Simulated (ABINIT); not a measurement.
# Sr3SnO (Pm-3m): zone-centre phonons, part 3 of 3

Which modes does Sr3SnO (Pm-3m) have at the zone centre?

ABINIT 10.8.3; DFT LDA, scalar-relativistic, plane waves, PseudoDojo norm-conserving pseudopotentials.

So far. Step 3 (Relaxation): The volume changes by -5.6 % in this run and stands -5.6 % from the first cell. Step 5 (Zone-centre response): The acoustic modes at Γ come out as far as 1.7 cm⁻¹ from zero, where they should vanish, a small numerical error. The relaxed cell has a = 5.022 Å (conventional setting).

### 6. Modes with the sum rule

anaddb reads the merged derivatives and imposes the acoustic sum rule.

Input file anaddb.abi:

```
ddb_filepath "gamma_DDB"
output_file "anaddb.abo"
outdata_prefix "anaddb"
asr 1
chneut 1
enunit 2
eivec 1
nph1l 1
qph1l 0.0 0.0 0.0 1.0
```

Input file mrgddb.in:

```
gamma_DDB
merged
2
dfpt_gammao_DDB
gso_DDB
```

Launch:

```console
> mrgddb < mrgddb.in > mrgddb.log
> OMP_NUM_THREADS=1 anaddb anaddb.abi > anaddb.log
```

anaddb.abo, the main output file:

```text
-outvars_anaddb: echo values of input variables ----------------------

 Miscellaneous information :
      enunit         2
       eivec         1
         asr         1
 First list of wavevector (reduced coord.) :
       nph1l         1
       qph1l
                     0.00000000E+00  0.00000000E+00  0.00000000E+00    1.000E+00

================================================================================

 read the DDB information and perform some checks

  ==== Info on the Cryst% object ====
 Real(R)+Recip(G) space primitive vectors, cartesian coordinates (Bohr,Bohr^-1):
 R(1)=  9.4907825  0.0000000  0.0000000  G(1)=  0.1053654  0.0000000  0.0000000
 R(2)=  0.0000000  9.4907825  0.0000000  G(2)=  0.0000000  0.1053654  0.0000000
 R(3)=  0.0000000  0.0000000  9.4907825  G(3)=  0.0000000  0.0000000  0.1053654
 Unit cell volume ucvol=  8.5488178E+02 bohr^3
 Angles (23,13,12)=  9.00000000E+01  9.00000000E+01  9.00000000E+01 degrees
 Time-reversal symmetry is present
 Reduced atomic positions [iatom, xred, symbol]:
    1)    0.0000000  0.5000000  0.5000000  Sr
    2)    0.5000000  0.0000000  0.5000000  Sr
    3)    0.5000000  0.5000000  0.0000000  Sr
    4)    0.0000000  0.0000000  0.0000000  Sn
    5)    0.5000000  0.5000000  0.5000000   O

 DDB file with 3 blocks has been read.

================================================================================

 Treat the first list of vectors

  Phonon wavevector (reduced coordinates) :  0.00000  0.00000  0.00000
 Phonon energies in Hartree :
   0.000000E+00  0.000000E+00  0.000000E+00  3.905208E-04  3.905208E-04
   3.905208E-04  4.120582E-04  4.120582E-04  4.120582E-04  7.559644E-04
   7.559644E-04  7.559644E-04  1.196472E-03  1.196472E-03  1.196472E-03
 Phonon energies in meV     :
-  0.000000E+00  0.000000E+00  0.000000E+00  1.062661E+01  1.062661E+01
-  1.062661E+01  1.121268E+01  1.121268E+01  1.121268E+01  2.057084E+01
-  2.057084E+01  2.057084E+01  3.255766E+01  3.255766E+01  3.255766E+01
 Phonon frequencies in cm-1    :
-  0.000000E+00  0.000000E+00  0.000000E+00  8.570941E+01  8.570941E+01
-  8.570941E+01  9.043632E+01  9.043632E+01  9.043632E+01  1.659150E+02
-  1.659150E+02  1.659150E+02  2.625952E+02  2.625952E+02  2.625952E+02
 Phonon frequencies in Thz     :
-  0.000000E+00  0.000000E+00  0.000000E+00  2.569503E+00  2.569503E+00
-  2.569503E+00  2.711213E+00  2.711213E+00  2.711213E+00  4.974007E+00
-  4.974007E+00  4.974007E+00  7.872406E+00  7.872406E+00  7.872406E+00
 Phonon energies in Kelvin  :
-  0.000000E+00  0.000000E+00  0.000000E+00  1.233167E+02  1.233167E+02
-  1.233167E+02  1.301177E+02  1.301177E+02  1.301177E+02  2.387147E+02
-  2.387147E+02  2.387147E+02  3.778159E+02  3.778159E+02  3.778159E+02

 Eigendisplacements
 (will be given, for each mode : in cartesian coordinates
   for each atom the real part of the displacement vector,
   then the imaginary part of the displacement vector - absolute values smaller than 1.0d-7 are set to zero)
  Mode number    1   Energy    0.000000E+00
 Attention : low frequency mode.
   (Could be unstable or acoustic mode)
-  1  0.00000000E+00  0.00000000E+00  1.17466341E-03
-     0.00000000E+00  0.00000000E+00  0.00000000E+00
-  2  0.00000000E+00  0.00000000E+00  1.17466341E-03
-     0.00000000E+00  0.00000000E+00  0.00000000E+00
-  3  0.00000000E+00  0.00000000E+00  1.17466330E-03
-     0.00000000E+00  0.00000000E+00  0.00000000E+00
-  4  0.00000000E+00  0.00000000E+00  1.17466379E-03
-     0.00000000E+00  0.00000000E+00  0.00000000E+00
-  5  0.00000000E+00  0.00000000E+00  1.17466341E-03
-     0.00000000E+00  0.00000000E+00  0.00000000E+00
  Mode number    2   Energy    0.000000E+00
 Attention : low frequency mode.
   (Could be unstable or acoustic mode)
-  1  0.00000000E+00 -1.17466341E-03  0.00000000E+00
-     0.00000000E+00  0.00000000E+00  0.00000000E+00
-  2  0.00000000E+00 -1.17466330E-03  0.00000000E+00
-     0.00000000E+00  0.00000000E+00  0.00000000E+00
-  3  0.00000000E+00 -1.17466341E-03  0.00000000E+00
-     0.00000000E+00  0.00000000E+00  0.00000000E+00
-  4  0.00000000E+00 -1.17466379E-03  0.00000000E+00
-     0.00000000E+00  0.00000000E+00  0.00000000E+00
-  5  0.00000000E+00 -1.17466341E-03  0.00000000E+00
-     0.00000000E+00  0.00000000E+00  0.00000000E+00
  Mode number    3   Energy    0.000000E+00
 Attention : low frequency mode.
   (Could be unstable or acoustic mode)
-  1  1.17466330E-03  0.00000000E+00  0.00000000E+00
-     0.00000000E+00  0.00000000E+00  0.00000000E+00
-  2  1.17466341E-03  0.00000000E+00  0.00000000E+00
-     0.00000000E+00  0.00000000E+00  0.00000000E+00
-  3  1.17466341E-03  0.00000000E+00  0.00000000E+00
-     0.00000000E+00  0.00000000E+00  0.00000000E+00
-  4  1.17466379E-03  0.00000000E+00  0.00000000E+00
-     0.00000000E+00  0.00000000E+00  0.00000000E+00
-  5  1.17466341E-03  0.00000000E+00  0.00000000E+00
-     0.00000000E+00  0.00000000E+00  0.00000000E+00
  Mode number    4   Energy    3.905208E-04
-  1  0.00000000E+00  0.00000000E+00  1.76930753E-03
-     0.00000000E+00  0.00000000E+00  0.00000000E+00
-  2  0.00000000E+00  0.00000000E+00 -1.76930753E-03
-     0.00000000E+00  0.00000000E+00  0.00000000E+00
-  3  0.00000000E+00  0.00000000E+00  0.00000000E+00
-     0.00000000E+00  0.00000000E+00  0.00000000E+00
-  4  0.00000000E+00  0.00000000E+00  0.00000000E+00
-     0.00000000E+00  0.00000000E+00  0.00000000E+00
-  5  0.00000000E+00  0.00000000E+00  0.00000000E+00
-     0.00000000E+00  0.00000000E+00  0.00000000E+00
  Mode number    5   Energy    3.905208E-04
-  1  0.00000000E+00  1.76930753E-03  0.00000000E+00
-     0.00000000E+00  0.00000000E+00  0.00000000E+00
-  2  0.00000000E+00  0.00000000E+00  0.00000000E+00
-     0.00000000E+00  0.00000000E+00  0.00000000E+00
-  3  0.00000000E+00 -1.76930753E-03  0.00000000E+00
-     0.00000000E+00  0.00000000E+00  0.00000000E+00
-  4  0.00000000E+00  0.00000000E+00  0.00000000E+00
-     0.00000000E+00  0.00000000E+00  0.00000000E+00
-  5  0.00000000E+00  0.00000000E+00  0.00000000E+00
-     0.00000000E+00  0.00000000E+00  0.00000000E+00
  Mode number    6   Energy    3.905208E-04
-  1  0.00000000E+00  0.00000000E+00  0.00000000E+00
-     0.00000000E+00  0.00000000E+00  0.00000000E+00
-  2  1.76930753E-03  0.00000000E+00  0.00000000E+00
-     0.00000000E+00  0.00000000E+00  0.00000000E+00
-  3 -1.76930753E-03  0.00000000E+00  0.00000000E+00
-     0.00000000E+00  0.00000000E+00  0.00000000E+00
-  4  0.00000000E+00  0.00000000E+00  0.00000000E+00
-     0.00000000E+00  0.00000000E+00  0.00000000E+00
-  5  0.00000000E+00  0.00000000E+00  0.00000000E+00
-     0.00000000E+00  0.00000000E+00  0.00000000E+00
  Mode number    7   Energy    4.120582E-04
-  1  0.00000000E+00  0.00000000E+00 -7.69353181E-04
-     0.00000000E+00  0.00000000E+00  0.00000000E+00
-  2  0.00000000E+00  0.00000000E+00 -7.69353181E-04
-     0.00000000E+00  0.00000000E+00  0.00000000E+00
-  3  0.00000000E+00  0.00000000E+00 -8.21625235E-04
-     0.00000000E+00  0.00000000E+00  0.00000000E+00
-  4  0.00000000E+00  0.00000000E+00  1.79645883E-03
-     0.00000000E+00  0.00000000E+00  0.00000000E+00
-  5  0.00000000E+00  0.00000000E+00 -4.02855651E-04
-     0.00000000E+00  0.00000000E+00  0.00000000E+00
  Mode number    8   Energy    4.120582E-04
-  1  0.00000000E+00  7.69353181E-04  0.00000000E+00
-     0.00000000E+00  0.00000000E+00  0.00000000E+00
-  2  0.00000000E+00  8.21625235E-04  0.00000000E+00
-     0.00000000E+00  0.00000000E+00  0.00000000E+00
-  3  0.00000000E+00  7.69353181E-04  0.00000000E+00
-     0.00000000E+00  0.00000000E+00  0.00000000E+00
-  4  0.00000000E+00 -1.79645883E-03  0.00000000E+00
-     0.00000000E+00  0.00000000E+00  0.00000000E+00
-  5  0.00000000E+00  4.02855651E-04  0.00000000E+00
-     0.00000000E+00  0.00000000E+00  0.00000000E+00
  Mode number    9   Energy    4.120582E-04
-  1  8.21625235E-04  0.00000000E+00  0.00000000E+00
-     0.00000000E+00  0.00000000E+00  0.00000000E+00
-  2  7.69353181E-04  0.00000000E+00  0.00000000E+00
-     0.00000000E+00  0.00000000E+00  0.00000000E+00
-  3  7.69353181E-04  0.00000000E+00  0.00000000E+00
-     0.00000000E+00  0.00000000E+00  0.00000000E+00
-  4 -1.79645883E-03  0.00000000E+00  0.00000000E+00
-     0.00000000E+00  0.00000000E+00  0.00000000E+00
-  5  4.02855651E-04  0.00000000E+00  0.00000000E+00
-     0.00000000E+00  0.00000000E+00  0.00000000E+00
  Mode number   10   Energy    7.559644E-04
-  1  0.00000000E+00  0.00000000E+00  1.05498416E-03
-     0.00000000E+00  0.00000000E+00  0.00000000E+00
-  2  0.00000000E+00  0.00000000E+00  1.05498416E-03
-     0.00000000E+00  0.00000000E+00  0.00000000E+00
-  3  0.00000000E+00  0.00000000E+00 -1.99951473E-03
-     0.00000000E+00  0.00000000E+00  0.00000000E+00
-  4  0.00000000E+00  0.00000000E+00 -2.14914314E-05
-     0.00000000E+00  0.00000000E+00  0.00000000E+00
-  5  0.00000000E+00  0.00000000E+00 -4.45436155E-04
-     0.00000000E+00  0.00000000E+00  0.00000000E+00
  Mode number   11   Energy    7.559644E-04
-  1  0.00000000E+00 -1.05498416E-03  0.00000000E+00
-     0.00000000E+00  0.00000000E+00  0.00000000E+00
-  2  0.00000000E+00  1.99951473E-03  0.00000000E+00
-     0.00000000E+00  0.00000000E+00  0.00000000E+00
-  3  0.00000000E+00 -1.05498416E-03  0.00000000E+00
-     0.00000000E+00  0.00000000E+00  0.00000000E+00
-  4  0.00000000E+00  2.14914314E-05  0.00000000E+00
-     0.00000000E+00  0.00000000E+00  0.00000000E+00
-  5  0.00000000E+00  4.45436155E-04  0.00000000E+00
-     0.00000000E+00  0.00000000E+00  0.00000000E+00
  Mode number   12   Energy    7.559644E-04
-  1  1.99951473E-03  0.00000000E+00  0.00000000E+00
-     0.00000000E+00  0.00000000E+00  0.00000000E+00
-  2 -1.05498416E-03  0.00000000E+00  0.00000000E+00
-     0.00000000E+00  0.00000000E+00  0.00000000E+00
-  3 -1.05498416E-03  0.00000000E+00  0.00000000E+00
-     0.00000000E+00  0.00000000E+00  0.00000000E+00
-  4  2.14914314E-05  0.00000000E+00  0.00000000E+00
-     0.00000000E+00  0.00000000E+00  0.00000000E+00
-  5  4.45436155E-04  0.00000000E+00  0.00000000E+00
-     0.00000000E+00  0.00000000E+00  0.00000000E+00
  Mode number   13   Energy    1.196472E-03
-  1  0.00000000E+00  0.00000000E+00  2.13820330E-04
-     0.00000000E+00  0.00000000E+00  0.00000000E+00
-  2  0.00000000E+00  0.00000000E+00  2.13820330E-04
-     0.00000000E+00  0.00000000E+00  0.00000000E+00
-  3  0.00000000E+00  0.00000000E+00  4.56001388E-04
-     0.00000000E+00  0.00000000E+00  0.00000000E+00
-  4  0.00000000E+00  0.00000000E+00  1.16686135E-04
-     0.00000000E+00  0.00000000E+00  0.00000000E+00
-  5  0.00000000E+00  0.00000000E+00 -5.70499693E-03
-     0.00000000E+00  0.00000000E+00  0.00000000E+00
  Mode number   14   Energy    1.196472E-03
-  1  0.00000000E+00  2.13820329E-04  0.00000000E+00
-     0.00000000E+00  0.00000000E+00  0.00000000E+00
-  2  0.00000000E+00  4.56001388E-04  0.00000000E+00
-     0.00000000E+00  0.00000000E+00  0.00000000E+00
-  3  0.00000000E+00  2.13820329E-04  0.00000000E+00
-     0.00000000E+00  0.00000000E+00  0.00000000E+00
-  4  0.00000000E+00  1.16686135E-04  0.00000000E+00
-     0.00000000E+00  0.00000000E+00  0.00000000E+00
-  5 -2.53005331E-07 -5.70499692E-03  0.00000000E+00
-     0.00000000E+00  0.00000000E+00  0.00000000E+00
  Mode number   15   Energy    1.196472E-03
-  1  4.56001388E-04  0.00000000E+00  0.00000000E+00
-     0.00000000E+00  0.00000000E+00  0.00000000E+00
-  2  2.13820329E-04  0.00000000E+00  0.00000000E+00
-     0.00000000E+00  0.00000000E+00  0.00000000E+00
-  3  2.13820329E-04  0.00000000E+00  0.00000000E+00
-     0.00000000E+00  0.00000000E+00  0.00000000E+00
-  4  1.16686135E-04  0.00000000E+00  0.00000000E+00
-     0.00000000E+00  0.00000000E+00  0.00000000E+00
-  5 -5.70499692E-03  2.53005331E-07  0.00000000E+00
-     0.00000000E+00  0.00000000E+00  0.00000000E+00

 Analysis of degeneracies and characters (maximum tolerance=1.00E-06 a.u.)
 For each vibration mode, or group of modes if degenerate,
 the characters are given for each symmetry operation (see the list in the log file).
 Symmetry characters of vibration mode #   1
       degenerate with vibration modes #   2 to    3
  3.0 -3.0 -1.0  1.0 -1.0  1.0 -1.0  1.0  1.0 -1.0 -1.0  1.0  1.0 -1.0 -1.0  1.0
  0.0 -0.0  0.0 -0.0 -0.0  0.0 -0.0  0.0  1.0 -1.0 -1.0  1.0 -1.0  1.0  1.0 -1.0
  0.0 -0.0 -0.0  0.0 -0.0  0.0  0.0 -0.0  1.0 -1.0  1.0 -1.0 -1.0  1.0 -1.0  1.0
 Symmetry characters of vibration mode #   4
       degenerate with vibration modes #   5 to    6
  3.0 -3.0 -1.0  1.0 -1.0  1.0 -1.0  1.0 -1.0  1.0  1.0 -1.0 -1.0  1.0  1.0 -1.0
  0.0 -0.0  0.0 -0.0 -0.0  0.0 -0.0  0.0 -1.0  1.0  1.0 -1.0  1.0 -1.0 -1.0  1.0
  0.0 -0.0 -0.0  0.0 -0.0  0.0  0.0 -0.0 -1.0  1.0 -1.0  1.0  1.0 -1.0  1.0 -1.0
 Symmetry characters of vibration mode #   7
       degenerate with vibration modes #   8 to    9
  3.0 -3.0 -1.0  1.0 -1.0  1.0 -1.0  1.0  1.0 -1.0 -1.0  1.0  1.0 -1.0 -1.0  1.0
 -0.0  0.0 -0.0  0.0  0.0 -0.0  0.0 -0.0  1.0 -1.0 -1.0  1.0 -1.0  1.0  1.0 -1.0
 -0.0  0.0  0.0 -0.0  0.0 -0.0 -0.0  0.0  1.0 -1.0  1.0 -1.0 -1.0  1.0 -1.0  1.0
 Symmetry characters of vibration mode #  10
       degenerate with vibration modes #  11 to   12
  3.0 -3.0 -1.0  1.0 -1.0  1.0 -1.0  1.0  1.0 -1.0 -1.0  1.0  1.0 -1.0 -1.0  1.0
 -0.0  0.0 -0.0  0.0  0.0 -0.0  0.0 -0.0  1.0 -1.0 -1.0  1.0 -1.0  1.0  1.0 -1.0
 -0.0  0.0  0.0 -0.0  0.0 -0.0 -0.0  0.0  1.0 -1.0  1.0 -1.0 -1.0  1.0 -1.0  1.0
 Symmetry characters of vibration mode #  13
       degenerate with vibration modes #  14 to   15
  3.0 -3.0 -1.0  1.0 -1.0  1.0 -1.0  1.0  1.0 -1.0 -1.0  1.0  1.0 -1.0 -1.0  1.0
 -0.0  0.0 -0.0  0.0  0.0 -0.0  0.0 -0.0  1.0 -1.0 -1.0  1.0 -1.0  1.0  1.0 -1.0
 -0.0  0.0  0.0 -0.0  0.0 -0.0 -0.0  0.0  1.0 -1.0  1.0 -1.0 -1.0  1.0 -1.0  1.0
-
```

Elapsed: 0.56 s, on 1 thread of Arm Neoverse N1, shared host.

This step gave:

```yaml
highest_optical_zone_centre_mode_no_lo_to_term: 262.6 cm⁻¹
lowest_optical_zone_centre_mode: 85.71 cm⁻¹
```

No LO-TO term; unit eigenvectors of the mass-weighted matrix, from anaddb's displacements. Modes at Γ, with each element's share of the kinetic energy:

```csv
mode,frequency (cm⁻¹),symmetry,Sr %,Sn %,O %
1,0.0,acoustic,66,30,4
2,0.0,acoustic,66,30,4
3,0.0,acoustic,66,30,4
4,85.7,T2u,100,0,0
5,85.7,T2u,100,0,0
6,85.7,T2u,100,0,0
7,90.4,T1u,30,70,0
8,90.4,T1u,30,70,0
9,90.4,T1u,30,70,0
10,165.9,T1u,99,0,1
11,165.9,T1u,99,0,1
12,165.9,T1u,99,0,1
13,262.6,T1u,5,0,95
14,262.6,T1u,5,0,95
15,262.6,T1u,5,0,95
```

Displacements in mode 4 (85.7 cm⁻¹), the largest set to 1:
```
Sr1  0.00  0.00  1.00
Sr2  0.00  0.00 -1.00
Sr3  0.00  0.00  0.00
Sn4  0.00  0.00  0.00
O5   0.00  0.00  0.00
```

Displacements in mode 13 (262.6 cm⁻¹), the largest set to 1:
```
Sr1  0.00  0.00  0.04
Sr2  0.00  0.00  0.04
Sr3  0.00  0.00  0.08
Sn4  0.00  0.00  0.02
O5   0.00  0.00 -1.00
```

The rule moves no optical mode by more than 0.3 cm⁻¹.

### 7. Outcome

```yaml
space_group_after_relaxation: Pm-3m
volume_per_atom: 25.3 Å³
highest_optical_zone_centre_mode_no_lo_to_term: 262.6 cm⁻¹
lowest_optical_zone_centre_mode: 85.7 cm⁻¹
imaginary_optical_modes_at_the_zone_centre_no_q_mesh_in_this_session: none
```

What this shows: At the LDA level the optical modes of Sr3SnO (Pm-3m) at the zone centre run from 86 to 263 cm⁻¹. These are harmonic frequencies at zero temperature: anharmonic shifts and linewidths and thermal expansion are left out. In a metal the frequencies hang on the k mesh and the smearing, most of all near Kohn anomalies. The published file for Sn has no f projectors, which tends to make oxide cells too large. The relaxed cell is 6 % smaller in volume than the measured one, and all results belong to that cell.

[Host names and launcher messages were left out of these logs when they were recorded.]

[Logs are printed without paths, hosts, clocks, repeated set-up lines and the standing remarks that a program may print on its own settings, such as how far it seeks lower states.]

[Hosts, paths, dates, database ids (printed as entryN), source tags and the programs' standing remarks are cut or masked in the printed files.]
